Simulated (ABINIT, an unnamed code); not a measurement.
# K2PdC2 (P-3m1): G0W0 on several meshes in ABINIT

Aim: the GW shift of K2PdC2 (P-3m1) against the k mesh.

Program: ABINIT 10.8.3. Level of theory: PBEsol and many-body steps on it, plane waves. Results are calculated unless marked as measured.

In doubt: a PseudoDojo file used here is known to give poor structures and forces, which bears on pressures, cells, forces and phonons.

## (1) The starting structure

It takes space group P-3m1 (No. 164, trigonal). Conventional cell: a = 5.118 Å, b = 5.118 Å, c = 5.258 Å, α = 90.00°, β = 90.00°, γ = 120.00°. K has 6 C at 3.00 to 3.45 Å and 3 Pd at 3.30 Å nearest. Pd has 4 C at 2.00 to 3.26 Å and 6 K at 3.30 Å nearest. Nearest to C lie 1 C at 1.26 Å and 2 Pd at 2.00 to 3.26 Å and 6 K at 3.00 to 3.45 Å. Farther neighbours are not listed.

The cell and positions are those that the Materials Project relaxed with its own functionals (PBE, PBE+U or r2SCAN), kept fixed.

## (2) Empty states on the mesh, 3×3×2 mesh, 235 bands

This step: ABINIT 10.8.3; DFT, PBEsol, plane waves, norm-conserving pseudopotentials.

The sums over transitions need many empty states on a uniform mesh; this step solves for them.

run.abi reads:

```
acell 3*1.0 Angstrom
rprim 
  5.118184061448 -0.000000000011 0.000000000000
  -2.559092030714 4.432477418464 0.000000000000
  0.000000000000 0.000000000000 5.258137180000
ntypat 3
znucl 19 46 6
natom 5
typat 1 1 2 3 3
xred 
  0.666666666667 0.333333333333 0.720198210000
  0.333333333333 0.666666666667 0.279801790000
  0.000000000000 0.000000000000 0.000000000000
  0.000000000000 0.000000000000 0.620196780000
  0.000000000000 0.000000000000 0.379803220000
pp_dirpath "pseudos"
pseudos "K.upf, Pd.upf, C.upf"
ecut 37
ngkpt 3 3 2
nshiftk 1
shiftk 0 0 0
kptopt 1
chksymbreak 0
iscf -2
irdden 1
istwfk *1
nband 235
nbdbuf 20
tolwfr 1e-09
nstep 60
prtvol 0
indata_prefix "in"
outdata_prefix "out"
tmpdata_prefix "tmp"
```

Command:

```
OMP_NUM_THREADS=1 mpirun -n 4 abinit run.abi > log
```

Numbers of over 12 decimals in the logs are rounded to 6 here.

The log of the run:

```text
.Version 10.8.3 of ABINIT. v10.8.2 released Aug 2026.

 Symmetries : space group P-3 m 1 (#164); Bravais hP (primitive hexag.)
[... echo of the input left out ...]
== DATASET  1 ==================================================================
-   mpi_nproc: 4, omp_nthreads: 1 (-1 if OMP is not activated)

--- !DatasetInfo
iteration_state: {dtset: 1, }
dimensions: {natom: 5, nkpt: 6, mband: 235, nsppol: 1, nspinor: 1, nspden: 1, mpw: 8704, }
cutoff_energies: {ecut:  37.0, pawecutdg:  -1.0, }
[...]
2.75821    2.80668    2.80668    2.84857    2.85452    2.85721    2.85721    2.88879
   2.88879    2.90905    2.90907    2.90988    2.90992    2.92085    2.95477    2.98863
   2.99452    3.02280    3.03059
 prteigrs : prtvol=0 or 1, do not print more k-points.

== END DATASET(S) ==============================================================
================================================================================

 -outvars: echo values of variables after computation  --------
            nband         235
             nkpt           6
          spgroup         164
 [... the other variables as echoed above ...]

 Calculation completed.
```

Run time: 5.9 min. Hardware: 4 MPI ranks of Intel Xeon Platinum 8223CL at 3.00GHz (Skylake/Cascade Lake), shared host; peak memory 0.61 GiB; 23 min of CPU time.

This step gave:

```
gap                                                           : 1.694 eV
k of the valence top                                          : 0, 0, 0.5
k of the conduction bottom                                    : 0.3333, 0, 0.5
least direct gap                                              : 1.714 eV
k points computed                                             : 6
lowest point of the top converged band, above the valence top : 71.1216 eV
```

On this mesh the gap is 1.694 eV.

The density comes from a self-consistent run that is not shown.

## (3) Screening, 3×3×2 mesh, 101 bands, screening to 114.3 eV

The RPA dielectric matrix is built and inverted for each q.

This step: RPA screening on PBEsol, plane waves, norm-conserving pseudopotentials.

run.abi, as its differences from that of step 2:

```diff
@@ -23,10 +23,11 @@
 chksymbreak 0
-iscf -2
-irdden 1
 istwfk *1
-nband 235
-nbdbuf 20
-tolwfr 1e-09
-nstep 60
-prtvol 0
+occopt 1
+irdwfk 1
+optdriver 3
+nband 101
+ecuteps 4.2
+inclvkb 2
+awtr 1
+symchi 1
 indata_prefix "in"
```

The log of the run:

```text
.Version 10.8.3 of ABINIT. v10.8.2 released Aug 2026.

 Symmetries : space group P-3 m 1 (#164); Bravais hP (primitive hexag.)
[... echo of the input left out ...]
== DATASET  1 ==================================================================
-   mpi_nproc: 4, omp_nthreads: 1 (-1 if OMP is not activated)

--- !DatasetInfo
iteration_state: {dtset: 1, }
dimensions: {natom: 5, nkpt: 6, mband: 101, nsppol: 1, nspinor: 1, nspden: 1, mpw: 8704, }
cutoff_energies: {ecut:  37.0, pawecutdg:  -1.0, }
electrons: {nelect:   4.40000000E+01, charge:   0.00000000E+00, occopt:   1.00000000E+00, tsmear:   1.00000000E-02, }

 SCREENING: Calculation of the susceptibility and dielectric matrices

 Based on a program developped by R.W. Godby, V. Olevano, G. Onida, and L. Reining.
 Incorporated in ABINIT by V. Olevano, G.-M. Rignanese, and M. Torrent.
.Using double precision arithmetic ; gwpc =  8

[... cell and pseudopotentials left out ...]
--------------------------------------------------------------------------------

 ==== K-mesh for the wavefunctions ====
 Number of points in the irreducible wedge :     6
[... list of points left out ...]
 Together with 12 symmetry operations and time-reversal symmetry
 yields    18 points in the full Brillouin Zone.

 ==== Q-mesh for the screening function ====
 Number of points in the irreducible wedge :     6
[... list of points left out ...]
 Together with 12 symmetry operations and time-reversal symmetry
 yields    18 points in the full Brillouin Zone.

 setmesh: FFT mesh size selected  =    32x   32x   40
          total number of points  =        40960

 vcoul_init : cutoff-mode = AUXILIARY_FUNCTION
 q-points for optical limit:   1
     1)      0.000010    0.000020    0.000030

- screening: taking advantage of time-reversal symmetry
- Maximum band index for partially occupied states nbvw = 22
- Remaining bands to be divided among processors   nbcw = 79
- Number of bands treated by each node ~19

 Number of electrons calculated from density =   44.0000; Expected =   44.0000
 average of density, n =  0.054659
 r_s =    1.6346
 omega_plasma =   22.5521 [eV]

 calculating chi0 at frequencies [eV] :
  1    0.000000E+00    0.000000E+00
  2    0.000000E+00    2.255207E+01

--------------------------------------------------------------------------------
  q-point number  1        q = ( 0.000000, 0.000000, 0.000000) [r.l.u.]
--------------------------------------------------------------------------------
[... chi0 elements left out ...]
 For q-point:  0.000010 0.000020 0.000030
  dielectric constant =  10.5170
  dielectric constant without local fields =  12.5502

  Average fulfillment of the sum rule on Im[epsilon] for q-point    1 :     47.80  [%]
[... wings left out ...]
  q-point number  2        q = ( 0.333333, 0.000000, 0.000000) [r.l.u.]
--------------------------------------------------------------------------------
[... chi0 elements left out ...]
  Average fulfillment of the sum rule on Im[epsilon] for q-point    2 :     56.00  [%]

 [... 4 further q-points ...]
```

Run time: 85 s. Hardware: 4 MPI ranks; peak memory 1.3 GiB; 5.6 min of CPU time.

Numbers from this step:

- ε∞ with local fields, on this mesh, along the program's q direction: 10.52
- the same without local fields: 12.55
- plasma frequency: 22.55 eV
- plane waves in the screening matrix: 339

Local fields lower ε∞ by 16 %. On a Γ-centred mesh this coarse the value itself is usually too large, while a short band sum pulls it down.

## (4) 3×3×2

The self-energy is evaluated for the states that the input lists, and the levels follow from it, in one-shot runs by the linearised quasiparticle equation.

This step: G0W0 on PBEsol, plane waves, norm-conserving pseudopotentials.

run.abi, as its differences from that of step 3:

```diff
@@ -26,8 +26,19 @@
 irdwfk 1
-optdriver 3
+optdriver 4
 nband 101
+gwcalctyp 0
+ecutsigx 37
+symsigma 1
+nkptgw 3
+kptgw 
+  0.0000000000 0.0000000000 0.5000000000
+  0.3333333333 0.0000000000 0.5000000000
+  0.0000000000 0.0000000000 0.0000000000
+bdgw 
+  21 24
+  21 24
+  21 24
 ecuteps 4.2
-inclvkb 2
-awtr 1
-symchi 1
+irdscr 1
+ppmodel 1
 indata_prefix "in"
```

The log of the run:

```text
.Version 10.8.3 of ABINIT. v10.8.2 released Aug 2026.

 Symmetries : space group P-3 m 1 (#164); Bravais hP (primitive hexag.)
[... echo of the input left out ...]
== DATASET  1 ==================================================================
-   mpi_nproc: 4, omp_nthreads: 1 (-1 if OMP is not activated)

--- !DatasetInfo
iteration_state: {dtset: 1, }
dimensions: {natom: 5, nkpt: 6, mband: 101, nsppol: 1, nspinor: 1, nspden: 1, mpw: 8704, }
cutoff_energies: {ecut:  37.0, pawecutdg:  -1.0, }
electrons: {nelect:   4.40000000E+01, charge:   0.00000000E+00, occopt:   1.00000000E+00, tsmear:   1.00000000E-02, }

 SIGMA: Calculation of the GW corrections

 Based on a program developped by R.W. Godby, V. Olevano, G. Onida, and L. Reining.
 Incorporated in ABINIT by V. Olevano, G.-M. Rignanese, and M. Torrent.
.Using double precision arithmetic ; gwpc =  8

[... cell and pseudopotentials left out ...]
--------------------------------------------------------------------------------

 ==== K-mesh for the wavefunctions ====
 Number of points in the irreducible wedge :     6
[... list of points left out ...]
 Together with 12 symmetry operations and time-reversal symmetry
 yields    18 points in the full Brillouin Zone.

 ==== Q-mesh for screening function ====
 Number of points in the irreducible wedge :     6
[... list of points left out ...]
 Together with 12 symmetry operations and time-reversal symmetry
 yields    18 points in the full Brillouin Zone.

 vcoul_init : cutoff-mode = AUXILIARY_FUNCTION
 q-points for optical limit:   1
     1)      0.000010    0.000020    0.000030
 setmesh: FFT mesh size selected  =    45x   45x   60
          total number of points  =       121500

 Number of electrons calculated from density =   44.0000; Expected =   44.0000
 average of density, n =  0.054659
 r_s =    1.6346
 omega_plasma =   22.5521 [eV]

 === KS Band Gaps ===
  >>>> For spin  1
   Minimum direct gap =   1.7136 [eV], located at k-point      :   0.3333  0.0000  0.5000
   Fundamental gap    =   1.6937 [eV], Top of valence bands at :   0.0000  0.0000  0.5000
                                       Bottom of conduction at :   0.3333  0.0000  0.5000
 SIGMA fundamental parameters:
 PLASMON POLE MODEL  1
 number of plane-waves for SigmaX                 8613
 number of plane-waves for SigmaC and W            339
 number of plane-waves for wavefunctions          8613
 number of bands                                   101
 number of independent spin polarizations            1
 number of spinorial components                      1
 number of k-points in IBZ                           6
 number of q-points in IBZ                           6
 number of symmetry operations                      12
 number of k-points in BZ                           18
 number of q-points in BZ                           18
 number of frequencies for dSigma/dE                 9
 frequency step for dSigma/dE [eV]                0.25
 number of omega for Sigma on real axis              0
 max omega for Sigma on real axis  [eV]           0.00
 zcut for avoiding poles [eV]                     0.10

 EPSILON^-1 parameters (SCR file):
 dimension of the eps^-1 matrix on file            339
 dimension of the eps^-1 matrix used               339
 number of plane-waves for wavefunctions          8613
 number of bands                                   101
 number of q-points in IBZ                           6
 number of frequencies                               2
 number of real frequencies                          1
 number of imag frequencies                          1

 matrix elements of self-energy operator (all in [eV])

 Perturbative Calculation

--- !SelfEnergy_ee
iteration_state: {dtset: 1, }
kpoint     : [   0.000,    0.000,    0.500, ]
spin       : 1
KS_gap     :    2.660
QP_gap     :    3.818
Delta_QP_KS:    1.158
data: !SigmaeeData |
     Band     E0 <VxcDFT>   SigX SigC(E0)      Z dSigC/dE  Sig(E)    E-E0       E
       21   3.223 -20.018 -24.052   4.027   0.754  -0.326 -20.024  -0.006   3.218
       22   3.223 -20.018 -24.052   4.027   0.754  -0.326 -20.024  -0.006   3.218
       23   5.883 -10.705  -6.226  -3.033   0.797  -0.254  -9.553   1.152   7.036
       24   5.883 -10.705  -6.226  -3.033   0.797  -0.254  -9.553   1.152   7.036

--- !SelfEnergy_ee
iteration_state: {dtset: 1, }
kpoint     : [   0.333,    0.000,    0.500, ]
spin       : 1
KS_gap     :    1.714
QP_gap     :    2.458
Delta_QP_KS:    0.745
data: !SigmaeeData |
     Band     E0 <VxcDFT>   SigX SigC(E0)      Z dSigC/dE  Sig(E)    E-E0       E
       21   3.181 -20.033 -24.124   4.066   0.755  -0.325 -20.052  -0.019   3.162
       22   3.204 -19.892 -23.909   4.000   0.755  -0.325 -19.905  -0.013   3.191
[...]
--- !SelfEnergy_ee
iteration_state: {dtset: 1, }
kpoint     : [   0.000,    0.000,    0.000, ]
spin       : 1
KS_gap     :    5.247
QP_gap     :    6.075
Delta_QP_KS:    0.828
data: !SigmaeeData |
     Band     E0 <VxcDFT>   SigX SigC(E0)      Z dSigC/dE  Sig(E)    E-E0       E
[...]
22   2.088 -21.547 -27.218   5.466   0.732  -0.366 -21.697  -0.150   1.938
       23   7.336 -10.962  -7.114  -3.008   0.807  -0.239 -10.284   0.677   8.013
       24   7.675  -7.427  -3.056  -3.513   0.822  -0.217  -6.722   0.705   8.380

== END DATASET(S) ==============================================================
================================================================================

 -outvars: echo values of variables after computation  --------
           etotal      0.0000000000E+00
            nband         101
             nkpt           6
          spgroup         164
 [... the other variables as echoed above ...]

 Calculation completed.
```

The job ended after 31 s (4 MPI ranks; peak memory 1.1 GiB).

This step gave:

```
G0W0 gap on the points computed              : 2.431 eV
starting gap on the mesh                     : 1.694 eV
k of the valence top                         : 0, 0, 0.5
k of the conduction bottom                   : 0.3333, 0, 0.5
Z at the valence top                         : 0.754
Z at the conduction bottom                   : 0.804
least direct G0W0 gap on the computed points : 2.458 eV
```

The gap on the mesh goes from 1.69 eV to 2.43 eV, a correction of +0.74 eV.

## (5) Empty states on the mesh, 3×3×1 mesh, 111 bands

This step: DFT, PBEsol, plane waves, norm-conserving pseudopotentials.

run.abi, as its differences from that of step 4:

```diff
@@ -18,3 +18,3 @@
 ecut 37
-ngkpt 3 3 2
+ngkpt 3 3 1
 nshiftk 1
@@ -23,22 +23,10 @@
 chksymbreak 0
+iscf -2
+irdden 1
 istwfk *1
-occopt 1
-irdwfk 1
-optdriver 4
-nband 101
-gwcalctyp 0
-ecutsigx 37
-symsigma 1
-nkptgw 3
-kptgw 
-  0.0000000000 0.0000000000 0.5000000000
-  0.3333333333 0.0000000000 0.5000000000
-  0.0000000000 0.0000000000 0.0000000000
-bdgw 
-  21 24
-  21 24
-  21 24
-ecuteps 4.2
-irdscr 1
-ppmodel 1
+nband 111
+nbdbuf 10
+tolwfr 1e-09
+nstep 60
+prtvol 0
 indata_prefix "in"
```

The log of the run:

```text
.Version 10.8.3 of ABINIT. v10.8.2 released Aug 2026.

 Symmetries : space group P-3 m 1 (#164); Bravais hP (primitive hexag.)
[... echo of the input left out ...]
== DATASET  1 ==================================================================
-   mpi_nproc: 4, omp_nthreads: 1 (-1 if OMP is not activated)
-    --> not optimal distribution: autoparal keyword recommended in input file <--

--- !DatasetInfo
iteration_state: {dtset: 1, }
dimensions: {natom: 5, nkpt: 3, mband: 111, nsppol: 1, nspinor: 1, nspden: 1, mpw: 8649, }
cutoff_energies: {ecut:  37.0, pawecutdg:  -1.0, }
[...]
1.35616    1.36257    1.39927    1.40532    1.41258    1.41583    1.41583    1.45300
   1.45300    1.46470    1.51092    1.51092    1.52884    1.52884    1.53542    1.53542
   1.55439    1.59610    1.61894    1.61928    1.63818    1.63870    1.64821
 prteigrs : prtvol=0 or 1, do not print more k-points.

== END DATASET(S) ==============================================================
================================================================================

 -outvars: echo values of variables after computation  --------
            nband         111
             nkpt           3
          spgroup         164
 [... the other variables as echoed above ...]

 Calculation completed.
```

Run time: 42 s. Hardware: 4 MPI ranks; peak memory 0.41 GiB; 2.8 min of CPU time.

This step gave:

```
gap                                                           : 3.254 eV
k of the valence top                                          : 0.3333, 0.3333, 0
k of the conduction bottom                                    : 0.3333, 0, 0
least direct gap                                              : 3.268 eV
k points computed                                             : 3
lowest point of the top converged band, above the valence top : 38.31 eV
```

On this mesh the gap is 3.254 eV.

## (6) Screening, 3×3×1 mesh, 101 bands, screening to 114.3 eV

This step: RPA screening on PBEsol, plane waves, norm-conserving pseudopotentials.

run.abi, as its differences from that of step 5:

```diff
@@ -23,10 +23,11 @@
 chksymbreak 0
-iscf -2
-irdden 1
 istwfk *1
-nband 111
-nbdbuf 10
-tolwfr 1e-09
-nstep 60
-prtvol 0
+occopt 1
+irdwfk 1
+optdriver 3
+nband 101
+ecuteps 4.2
+inclvkb 2
+awtr 1
+symchi 1
 indata_prefix "in"
```

The log of the run:

```text
.Version 10.8.3 of ABINIT. v10.8.2 released Aug 2026.

 Symmetries : space group P-3 m 1 (#164); Bravais hP (primitive hexag.)
[... echo of the input left out ...]
== DATASET  1 ==================================================================
-   mpi_nproc: 4, omp_nthreads: 1 (-1 if OMP is not activated)

--- !DatasetInfo
iteration_state: {dtset: 1, }
dimensions: {natom: 5, nkpt: 3, mband: 101, nsppol: 1, nspinor: 1, nspden: 1, mpw: 8649, }
cutoff_energies: {ecut:  37.0, pawecutdg:  -1.0, }
electrons: {nelect:   4.40000000E+01, charge:   0.00000000E+00, occopt:   1.00000000E+00, tsmear:   1.00000000E-02, }

 SCREENING: Calculation of the susceptibility and dielectric matrices

 Based on a program developped by R.W. Godby, V. Olevano, G. Onida, and L. Reining.
 Incorporated in ABINIT by V. Olevano, G.-M. Rignanese, and M. Torrent.
.Using double precision arithmetic ; gwpc =  8

[... cell and pseudopotentials left out ...]
--------------------------------------------------------------------------------

 ==== K-mesh for the wavefunctions ====
 Number of points in the irreducible wedge :     3
[... list of points left out ...]
 Together with 12 symmetry operations and time-reversal symmetry
 yields     9 points in the full Brillouin Zone.

 ==== Q-mesh for the screening function ====
 Number of points in the irreducible wedge :     3
[... list of points left out ...]
 Together with 12 symmetry operations and time-reversal symmetry
 yields     9 points in the full Brillouin Zone.

 setmesh: FFT mesh size selected  =    32x   32x   40
          total number of points  =        40960

 vcoul_init : cutoff-mode = AUXILIARY_FUNCTION
 q-points for optical limit:   1
     1)      0.000010    0.000020    0.000030

- screening: taking advantage of time-reversal symmetry
- Maximum band index for partially occupied states nbvw = 22
- Remaining bands to be divided among processors   nbcw = 79
- Number of bands treated by each node ~19

 Number of electrons calculated from density =   44.0000; Expected =   44.0000
 average of density, n =  0.054659
 r_s =    1.6346
 omega_plasma =   22.5521 [eV]

 calculating chi0 at frequencies [eV] :
  1    0.000000E+00    0.000000E+00
  2    0.000000E+00    2.255207E+01

--------------------------------------------------------------------------------
  q-point number  1        q = ( 0.000000, 0.000000, 0.000000) [r.l.u.]
--------------------------------------------------------------------------------
[... chi0 elements left out ...]
 For q-point:  0.000010 0.000020 0.000030
  dielectric constant =   2.5131
  dielectric constant without local fields =   3.1097

  Average fulfillment of the sum rule on Im[epsilon] for q-point    1 :     48.43  [%]
[... wings left out ...]
  q-point number  2        q = ( 0.333333, 0.000000, 0.000000) [r.l.u.]
--------------------------------------------------------------------------------
[... chi0 elements left out ...]
  Average fulfillment of the sum rule on Im[epsilon] for q-point    2 :     56.60  [%]

 [... 1 further q-points ...]
```

Run time: 20 s. Hardware: 4 MPI ranks; peak memory 0.9 GiB.

Numbers from this step:

| Property | Result |
| --- | --- |
| ε∞ with local fields, on this mesh, along the program's q direction | 2.513 |
| the same without local fields | 3.110 |
| plasma frequency | 22.55 eV |
| plane waves in the screening matrix | 339 |

(Continued in part 2 of 2.)

[Paths, hosts, dates, memory and timing lines, banners, echoed tables and standing remarks are left out of the program output.]

[Logs are printed without paths, hosts, clocks, repeated set-up lines and the standing remarks that a program may print on its own settings, such as how far it seeks lower states.]

[Runs of the session that timed out or met a known fault of the program may be left out.]

[Hosts, paths, dates, database ids (printed as entryN), source tags and the programs' standing remarks are cut or masked in the printed files.]

[G0W0 gaps are taken among the corrected bands and points alone; a level outside them can change the order at an edge.]

[Where the unnamed code stands beside ABINIT at settings called matched, ABINIT's density can come from a denser mesh and the files from another edition; pairs whose starting gaps differed by over 0.03 eV were left out, so agreement reads better than it is.]
